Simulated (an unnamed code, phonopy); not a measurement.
# Calculated records

**AlFe (Pm-3m): a volume series of phonon spectra**

The structure is cubic, space group Pm-3m (No. 221). The conventional cell has a = 2.846 Å, b = 2.846 Å, c = 2.846 Å, α = 90.00°, β = 90.00°, γ = 90.00°. Al has 8 Fe at 2.46 Å nearest. Nearest to Fe lie 8 Al at 2.46 Å. Farther neighbours are not listed.

```
Al Fe
1.0
     2.84556    0.00000    0.00000
     0.00000    2.84556    0.00000
     0.00000    0.00000    2.84556
Al Fe
1 1
Cartesian
  0.0000 0.0000 0.0000
  1.4228 1.4228 1.4228
```

```yaml
method: DFT PBEsol, scalar-relativistic, plane waves, PAW
program: the unnamed code and phonopy 4.10.0
settings_of_one_run: cutoff 420 eV, 16×16×16 k-mesh, Gaussian occupations, smearing width 0.15 eV, collinear spin, 4×4×4 q-mesh, starting moments 0 0.78 μB
cost: 15 runs, 37 min in all on 4 threads of Intel Xeon 6975P-C (Granite Rapids), shared host (the runs of this entry)
notes: The run is spin-polarised, with a total moment of 0.68 μB a cell (absolute 0.77). The fit leaves out the electrons’ free energy, which adds to C_P and to the expansion of a metal at high temperature.
volume_expansion_coefficient_at_300_k: 34.6 1e-6/K
isothermal_bulk_modulus_at_300_k: 177.2 GPa
c_p_at_300_k: 22.30 J/mol-atom/K
grueneisen_parameter_at_300_k: 1.971
mean_mode_grueneisen_parameter_at_300_k: 1.91
```

Near room temperature AlFe expands by 34.6 × 10⁻⁶/K in volume by PBEsol, with C_P = 22.3 J/(mol K) per mole of atoms and B_T = 177 GPa. The table stops at 900 K because beyond it the fitted volume comes within 1 % of the largest computed cell, where the fit loses its support.

[Logs are printed without paths, hosts, clocks, repeated set-up lines and the standing remarks that a program may print on its own settings, such as how far it seeks lower states.]

[Hosts, paths, dates, database ids (printed as entryN), source tags and the programs' standing remarks are cut or masked in the printed files.]

[A step with changed settings may run another functional than the one named; its input shows which.]

[Pressures of single members of a volume series are the stress at the run's cutoff; with an incomplete basis they can lie off −dE/dV of the same runs, and they are not shown converged.]
